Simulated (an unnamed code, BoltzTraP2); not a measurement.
**How the level of theory moves the band edges of GaN**

Aim: how much do the gap and the masses of GaN depend on the level of theory, and what does each level cost?

Program: the unnamed code. Level of theory: DFT PBEsol, scalar-relativistic, plane waves, PAW, in the first sound run; inputs show where later runs differ. Results are calculated unless marked as measured.

Experimental background.

For GaN, wurtzite (literature experimental value, sample not described, 2 K), “On the origin of Blue Luminescence in Mg doped GaN” (2017, arxiv:1708.04036) quotes earlier work: band gap (band gap at 2 K) 3.51 eV [Literature value quoted for comparison without method or sample details; may be an …].

For GaN, wurtzite (bulk crystal), “Studying electronic properties in GaN without electrical contacts using γ-γ vs e−-γ Perturbed Angular Correlations” (2019, pmc:6823545) quotes earlier work: effective mass (electron, conduction band minimum, earlier experiment) 0.2 m_e [Cited literature value; slight anisotropy neglected; sample and temperature not stated].

Most raw output is cut from this account.

The database entry behind the starting cell differs from later determinations by our own check (about 0.3 % short, ideal inner coordinate), so it need not match the best structure at ambient conditions.

## Step 1: The starting structure

The structure is hexagonal, space group P6_3mc (No. 186). The conventional cell has a = 3.180 Å, b = 3.180 Å, c = 5.166 Å, α = 90.00°, β = 90.00°, γ = 120.00°. Nearest to Ga lie 4 N at 1.94 to 1.95 Å. Nearest to N lie 4 Ga at 1.94 to 1.95 Å. Farther neighbours and most contacts between anions are not listed.

## Step 2: The cell as tabulated

The cell keeps its given size, so that the results do not carry the functional's error in volume. The ions relax in it.

Contents of input.yaml:

```yaml
crystal:
  lattice:
    - [3.18, 0.0, 0.0]
    - [-1.59, 2.753961, 0.0]
    - [0.0, 0.0, 5.166]
  atoms:
    - { symbol: Ga, position: [0.333333, 0.666667, 0.0] }
    - { symbol: Ga, position: [0.666667, 0.333333, 0.5] }
    - { symbol: "N", position: [0.333333, 0.666667, 0.375] }
    - { symbol: "N", position: [0.666667, 0.333333, 0.875] }
kpoints:
  mp_grid: { grid: [12, 12, 6] }
hamiltonian:
  xc: pbesol
scf:
  occupations: { method: gaussian, width: 0.02 }
output:
  forces: true
  stress: true
  eigenvalues: true
  populations: true
  write_density: true
  write_potential: true
  elf: true
  volumetric_format: npy
relax:
  adjacent_minimum: "off"
  f_tol: 0.001
  max_steps: 60
```

On the command line:

```
dft run input.yaml --threads 4 --pin off --max-ram 9216MiB --backend cpu --events-out ev --progress --plain --runs-dir out
```

Run time: 8 s. Hardware: 4 threads of Arm Neoverse V2, shared host; peak memory 0.42 GiB.

Step by step:

```
step  energy less that of the first step (eV)  largest force component (eV/Å)
   1                                   0.0000                          0.1330
   2                                  -0.0007                          0.0928
   3                                  -0.0014                          0.0028
   4                                  -0.0014                          0.0028
   5                                  -0.0014                          0.0003
```

Forces are held to the 12 operations that the run works with; a distortion that breaks them can't arise in this run.

Numbers from this step:

- free energy: -8245.6932 eV
- pressure: 1.028 GPa
- energy per atom: -2061.4233 eV
- volume per atom: 11.31 Å³
- VBM k: 0, 0, 0
- CBM k: 0, 0, 0
- gap on the ground-state mesh: 1.921 eV
- direct gap on the ground-state mesh: 1.921 eV

The relaxation ends 0.4 meV an atom lower, with a largest force component of 3.0e-4 eV/Å.

## Step 3: Curvature at the band edges

The curvature is taken from levels at small steps around each extremum, in 13 directions and at two step lengths.

Contents of input.yaml:

```yaml
crystal:
  lattice:
    - [3.1800001247, 0.0, 0.0]
    - [-1.5900000623, 2.753960892, 0.0]
    - [0.0, 0.0, 5.166]
  atoms:
    - { symbol: Ga, position: [0.3333333333, 0.6666666667, -0.0010513038] }
    - { symbol: Ga, position: [0.6666666667, 0.3333333333, 0.4989486962] }
    - { symbol: "N", position: [0.3333333333, 0.6666666667, 0.3760513038] }
    - { symbol: "N", position: [0.6666666667, 0.3333333333, 0.8760513038] }
kpoints:
  mp_grid: { grid: [12, 12, 6] }
hamiltonian:
  xc: pbesol
scf:
  occupations: { method: gaussian, width: 0.01 }
  n_extra_bands: 10
output:
  eigenvalues: true
  eigenstates:
    kpoints:
      - [0.0, 0.0, 0.0]
      - [0.004048902, -0.002024451, 0.0]
      - [0.0, 0.003506452, 0.0]
      - [0.0, 0.0, 0.006577555]
      - [0.002863006, 0.001047933, 0.0]
      - [0.002863006, -0.003910939, 0.0]
      - [0.002863006, -0.001431503, 0.004651034]
      - [0.002863006, -0.001431503, -0.004651034]
      [... 98 more points cut here ...]
checkpoint:
  read: start.run
  write: ck
  compress: false
  write_wavefunctions: false
  write_every: 100000
```

Run time: 4.6 s. Hardware: 4 threads; peak memory 0.41 GiB.

This step gave:

| Property | Result |
| --- | --- |
| free energy | -8245.6931 eV |
| gap | 1.921 eV |
| least direct gap at the extrema | 1.921 eV |

Principal masses from central differences at 0.008 and 0.03 1/Å; none where several bands meet, where no mass tensor could be fitted or where the gap at the point is too small for a parabola. Band extrema:

```
      band  point  k1  k2  k3  valleys in the zone  degeneracy  E - E_VBM (eV)  direct gap there (eV)  m1 (m_e)  m2 (m_e)  m3 (m_e)  DOS mass of one valley (m_e)  conductivity mass (m_e)  non-parabolicity (1/eV)
conduction      Γ   0   0   0                    1           1           1.921                  1.921     0.159     0.175     0.175                          0.17                     0.17                        -
   valence      Γ   0   0   0                    1           2               0                  1.921         -         -         -                             -                        -                        -
```

The refined gap is 1.921 eV, within a few meV of the value on the ground-state mesh.

## Step 4: Self-consistent run, PBE with spin–orbit coupling

This step: DFT PBE, spin-orbit coupling, plane waves, PAW (unnamed code).

input.yaml, the sections that differ from step 3:

```yaml
hamiltonian:
  xc: pbe
  pseudopotentials: { kind: paw_fr }
scf:
  occupations: { method: gaussian, width: 0.01 }
output:
  forces: true
  stress: true
  eigenvalues: true
  populations: true
magnetization:
  noncollinear: true
  spin_orbit: true
# crystal, kpoints: as in step 3
# checkpoint: removed
```

Wall time 11 s (4 threads); peak memory 0.67 GiB; 43 s of CPU time.

This step gave:

```
free energy                         : -8335.9592 eV
pressure                            : 7.271 GPa
energy per atom                     : -2083.9898 eV
gap on the ground-state mesh        : 1.975 eV
direct gap on the ground-state mesh : 1.975 eV
```

For the gap on the ground-state mesh, step 3 gave 1.92 eV; this run, with PBE spin-orbit and other band count, gives 1.98 eV.

## Step 5: Curvature at the band edges, PBE with spin–orbit coupling

input.yaml, the sections that differ from step 4:

```yaml
scf:
  occupations: { method: gaussian, width: 0.01 }
  n_extra_bands: 20
output:
  eigenvalues: true
  eigenstates:
    kpoints:
      - [0.0, 0.0, 0.0]
      - [0.004048902, -0.002024451, 0.0]
      - [0.0, 0.003506452, 0.0]
      - [0.0, 0.0, 0.006577555]
      - [0.002863006, 0.001047933, 0.0]
      - [0.002863006, -0.003910939, 0.0]
      - [0.002863006, -0.001431503, 0.004651034]
      - [0.002863006, -0.001431503, -0.004651034]
      [... 98 more points cut here ...]
checkpoint:
  read: start.run
  write: ck
  compress: false
  write_wavefunctions: false
  write_every: 100000
# crystal, kpoints, hamiltonian, magnetization: as in step 4
```

It took 23 s on 4 threads; peak memory 0.7 GiB.

Numbers from this step:

- free energy: -8335.9591 eV
- gap: 1.975 eV
- valence splittings: 0.0043, 0.0297 eV below the top, at the valence-band maximum
- least direct gap at the extrema: 1.975 eV

Principal masses from central differences at 0.008 and 0.03 1/Å; none where several bands meet, where no mass tensor could be fitted or where the gap at the point is too small for a parabola; none for the valence maximum, since another band lies close below it and the curvature changes within a few kT or between the two step lengths. Band extrema:

```
      band  point  k1  k2  k3  valleys in the zone  degeneracy  E - E_VBM (eV)  direct gap there (eV)  m1 (m_e)  m2 (m_e)  m3 (m_e)  DOS mass of one valley (m_e)  conductivity mass (m_e)  non-parabolicity (1/eV)
conduction      Γ   0   0   0                    1           2           1.975                  1.975     0.162     0.179     0.179                         0.174                    0.173                        -
   valence      Γ   0   0   0                    1           2               0                  1.975         -         -         -                             -                        -                        -
```

The gap goes from 1.92 eV at the first level to 1.98 eV.

## Step 6: Ground state, BLYP

This step: DFT BLYP, scalar-relativistic, plane waves, PAW (unnamed code).

input.yaml, the sections that differ from step 5:

```yaml
hamiltonian:
  xc: blyp
scf:
  occupations: { method: gaussian, width: 0.01 }
output:
  forces: true
  stress: true
  eigenvalues: true
  populations: true
# crystal, kpoints: as in step 5
# magnetization: removed
# checkpoint: removed
```

The job ended after 2.1 s (4 threads; peak memory 0.4 GiB; 7.6 s of CPU time).

This step gave:

* free energy: -8358.0638 eV
* pressure: 12.98 GPa
* energy per atom: -2089.5159 eV
* gap on the ground-state mesh: 2.080 eV
* direct gap on the ground-state mesh: 2.080 eV

For the gap on the ground-state mesh, step 3 gave 1.92 eV; this run, with BLYP and other band count, gives 2.08 eV.

## Step 7: Curvature at the band edges, BLYP

The geometry of step 3 again, with the functional changed.

input.yaml, the sections that differ from step 6:

```yaml
scf:
  occupations: { method: gaussian, width: 0.01 }
  n_extra_bands: 10
output:
  eigenvalues: true
  eigenstates:
    kpoints:
      - [0.0, 0.0, 0.0]
      - [0.004048902, -0.002024451, 0.0]
      - [0.0, 0.003506452, 0.0]
      - [0.0, 0.0, 0.006577555]
      - [0.002863006, 0.001047933, 0.0]
      - [0.002863006, -0.003910939, 0.0]
      - [0.002863006, -0.001431503, 0.004651034]
      - [0.002863006, -0.001431503, -0.004651034]
      [... 98 more points cut here ...]
checkpoint:
  read: start.run
  write: ck
  compress: false
  write_wavefunctions: false
  write_every: 100000
# crystal, kpoints, hamiltonian: as in step 6
```

Total energies of two functionals don't compare.

It took 4 s on 4 threads; peak memory 0.41 GiB.

Numbers from this step:

```yaml
gap: 2.080 eV
least_direct_gap_at_the_extrema: 2.080 eV
```

Principal masses from central differences at 0.008 and 0.03 1/Å; none where several bands meet, where no mass tensor could be fitted or where the gap at the point is too small for a parabola. Band extrema:

```
      band  point  k1  k2  k3  valleys in the zone  degeneracy  E - E_VBM (eV)  direct gap there (eV)  m1 (m_e)  m2 (m_e)  m3 (m_e)  DOS mass of one valley (m_e)  conductivity mass (m_e)  non-parabolicity (1/eV)
conduction      Γ   0   0   0                    1           1            2.08                   2.08     0.171     0.189     0.189                         0.183                    0.182                        -
   valence      Γ   0   0   0                    1           2               0                   2.08         -         -         -                             -                        -                        -
```

The gap goes from 1.92 eV at the first level to 2.08 eV.

## Step 8: Self-consistent run, r2SCAN

The same cell under r2SCAN, with the cutoff that its files recommend.

This step: DFT r2SCAN, scalar-relativistic, plane waves, PAW (unnamed code).

input.yaml, the sections that differ from step 7:

```yaml
hamiltonian:
  xc: r2scan
scf:
  occupations: { method: gaussian, width: 0.01 }
output:
  forces: true
  stress: true
  eigenvalues: true
  populations: true
# crystal, kpoints: as in step 7
# checkpoint: removed
```

Wall time 4.8 s (4 threads); peak memory 0.5 GiB; 18 s of CPU time.

This step gave:

- free energy: -8352.7735 eV
- pressure: 1.069 GPa
- energy per atom: -2088.1934 eV
- gap on the ground-state mesh: 2.397 eV
- direct gap on the ground-state mesh: 2.397 eV

Against step 6 (now r2SCAN and cutoff 500 eV), the gap on the ground-state mesh goes from 2.08 to 2.40 eV and the pressure goes from 13.0 GPa to 1.07 GPa.

## Step 9: Effective masses, r2SCAN

The geometry of step 7 again, with the functional and the cutoff changed.

input.yaml, the sections that differ from step 8:

```yaml
scf:
  occupations: { method: gaussian, width: 0.01 }
  n_extra_bands: 10
output:
  eigenvalues: true
  eigenstates:
    kpoints:
      - [0.0, 0.0, 0.0]
      - [0.004048902, -0.002024451, 0.0]
      - [0.0, 0.003506452, 0.0]
      - [0.0, 0.0, 0.006577555]
      - [0.002863006, 0.001047933, 0.0]
      - [0.002863006, -0.003910939, 0.0]
      - [0.002863006, -0.001431503, 0.004651034]
      - [0.002863006, -0.001431503, -0.004651034]
      [... 98 more points cut here ...]
checkpoint:
  read: start.run
  write: ck
  compress: false
  write_wavefunctions: false
  write_every: 100000
# crystal, kpoints, hamiltonian: as in step 8
```

The cutoff isn't typed and follows the default for these files.

Wall time 7.3 s (4 threads); peak memory 0.5 GiB; 28 s of CPU time.

This step gave:

| Quantity | Value |
| --- | --- |
| gap | 2.397 eV |
| least direct gap at the extrema | 2.397 eV |

Principal masses from central differences at 0.008 and 0.03 1/Å; none where several bands meet, where no mass tensor could be fitted or where the gap at the point is too small for a parabola. Band extrema:

```
      band  point  k1  k2  k3  valleys in the zone  degeneracy  E - E_VBM (eV)  direct gap there (eV)  m1 (m_e)  m2 (m_e)  m3 (m_e)  DOS mass of one valley (m_e)  conductivity mass (m_e)  non-parabolicity (1/eV)
conduction      Γ   0   0   0                    1           1           2.397                  2.397     0.173      0.19      0.19                         0.184                    0.184                        -
   valence      Γ   0   0   0                    1           2               0                  2.397         -         -         -                             -                        -                        -
```

The gap goes from 1.92 eV at the first level to 2.40 eV.

## Step 10: Ground state, PBE

The same cell under PBE, so that only the level of theory changes.

This step: DFT PBE, scalar-relativistic, plane waves, PAW (unnamed code).

input.yaml, the sections that differ from step 9:

```yaml
hamiltonian:
  xc: pbe
scf:
  occupations: { method: gaussian, width: 0.01 }
output:
  forces: true
  stress: true
  eigenvalues: true
  populations: true
# crystal, kpoints: as in step 9
# checkpoint: removed
```

Wall time 2 s (4 threads); peak memory 0.4 GiB; 7.2 s of CPU time.

Numbers from this step:

| Quantity | Value |
| --- | --- |
| free energy | -8335.7979 eV |
| pressure | 7.292 GPa |
| energy per atom | -2083.9495 eV |
| gap on the ground-state mesh | 1.978 eV |
| direct gap on the ground-state mesh | 1.978 eV |

Against step 8 (now PBE and cutoff 420 eV), the gap on the ground-state mesh goes from 2.40 to 1.98 eV and the pressure goes from 1.07 GPa to 7.29 GPa.

## Step 11: Effective masses, PBE

The geometry of step 9 again, with the functional and the cutoff changed.

input.yaml, the sections that differ from step 10:

```yaml
scf:
  occupations: { method: gaussian, width: 0.01 }
  n_extra_bands: 10
output:
  eigenvalues: true
  eigenstates:
    kpoints:
      - [0.0, 0.0, 0.0]
      - [0.004048902, -0.002024451, 0.0]
      - [0.0, 0.003506452, 0.0]
      - [0.0, 0.0, 0.006577555]
      - [0.002863006, 0.001047933, 0.0]
      - [0.002863006, -0.003910939, 0.0]
      - [0.002863006, -0.001431503, 0.004651034]
      - [0.002863006, -0.001431503, -0.004651034]
      [... 98 more points cut here ...]
checkpoint:
  read: start.run
  write: ck
  compress: false
  write_wavefunctions: false
  write_every: 100000
# crystal, kpoints, hamiltonian: as in step 10
```

Wall time 4.1 s (4 threads); peak memory 0.41 GiB; 16 s of CPU time.

Numbers from this step:

```
gap                             : 1.978 eV
least direct gap at the extrema : 1.978 eV
```

Principal masses from central differences at 0.008 and 0.03 1/Å; none where several bands meet, where no mass tensor could be fitted or where the gap at the point is too small for a parabola. Band extrema:

```
      band  point  k1  k2  k3  valleys in the zone  degeneracy  E - E_VBM (eV)  direct gap there (eV)  m1 (m_e)  m2 (m_e)  m3 (m_e)  DOS mass of one valley (m_e)  conductivity mass (m_e)  non-parabolicity (1/eV)
conduction      Γ   0   0   0                    1           1           1.978                  1.978     0.162     0.179     0.179                         0.173                    0.173                        -
   valence      Γ   0   0   0                    1           2               0                  1.978         -         -         -                             -                        -                        -
```

The gap goes from 1.92 eV at the first level to 1.98 eV.

[end of part 1 of 2]

[Launcher and loader lines and one remark on files are left out of these logs.]

[Logs are printed without paths, hosts, clocks, repeated set-up lines and the standing remarks that a program may print on its own settings, such as how far it seeks lower states.]

[Hosts, paths, dates, database ids (printed as entryN), source tags and the programs' standing remarks are cut or masked in the printed files.]
